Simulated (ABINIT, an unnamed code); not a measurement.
CsH (Fm-3m), treated twice.

The database entry behind the starting cell differs from later determinations by our own check (0.1 to 0.3 % short, probably kX units), so it need not match the best structure at ambient conditions.

```cif
data_structure
_symmetry_space_group_name_H-M 'P 1'
_symmetry_Int_Tables_number 1
_cell_length_a 4.5085
_cell_length_b 4.5085
_cell_length_c 4.5085
_cell_angle_alpha 60.000
_cell_angle_beta 60.000
_cell_angle_gamma 60.000
_cell_volume 64.80
loop_
_atom_site_label
_atom_site_type_symbol
_atom_site_fract_x
_atom_site_fract_y
_atom_site_fract_z
_atom_site_occupancy
Cs1 Cs 0.00000 0.00000 0.00000 1
H2 H 0.50000 0.50000 0.50000 1
```

The cell and positions come from the Crystallography Open Database and are kept as given unless a step says otherwise. Spin-orbit coupling is left out unless a run names it.

The first (ABINIT, G0W0 on LDA, norm-conserving files, 4×4×4 mesh, 47 bands, screening to 114.3 eV, Godby-Needs plasmon pole) moved the gap on the mesh from 1.96 eV to 4.02 eV.

Question: What gap does the second give (ABINIT, G0W0 on LDA, norm-conserving files, 4×4×4 mesh, 110 bands, screening to 176.9 eV, Godby-Needs plasmon pole)?

4.14 eV, that is +0.12 eV from the first. More bands and a higher cutoff deepen the correlation part, unequally for the two edges.

In the G0W0 run levels were corrected at 2 k points alone, so a gap called «on the mesh» is the least over those, and an edge elsewhere would be missed.

The many-body steps are scalar-relativistic: spin-orbit coupling is not in them.

Measured cost of this study's runs, whether or not they are used above (ABINIT, LDA, CsH, 2 atoms, cutoff 31 Ha), all on 1 thread of Arm Neoverse V1, shared host:

| run | k-mesh | bands | screening cutoff | frequencies | wall time |
| --- | --- | --- | --- | --- | --- |
| SCF | 6×6×6 | – | – | – | 20 s |
| states at fixed density | 4×4×4 | 120 | – | – | 1.7 min |
| screening | 4×4×4 | 47 | 4.2 Ha | plasmon pole | 19 s |
| G0W0 self-energy | 4×4×4 | 47 | 4.2 Ha | plasmon pole | 13 s |
| screening | 4×4×4 | 110 | 6.5 Ha | plasmon pole | 74 s |
| G0W0 self-energy | 4×4×4 | 110 | 6.5 Ha | plasmon pole | 81 s |

Each time is that of one step. Some steps read the files of earlier runs, which need not all be listed here.

[Paths, hosts, dates, memory and timing lines, banners, echoed tables and standing remarks are left out of the program output.]

[Logs are printed without paths, hosts, clocks, repeated set-up lines and the standing remarks that a program may print on its own settings, such as how far it seeks lower states.]

[Runs of the session that timed out or met a known fault of the program may be left out.]

[Hosts, paths, dates, database ids (printed as entryN), source tags and the programs' standing remarks are cut or masked in the printed files.]

[G0W0 gaps are taken among the corrected bands and points alone; a level outside them can change the order at an edge.]

[Where the unnamed code stands beside ABINIT at settings called matched, ABINIT's density can come from a denser mesh and the files from another edition; pairs whose starting gaps differed by over 0.03 eV were left out, so agreement reads better than it is.]
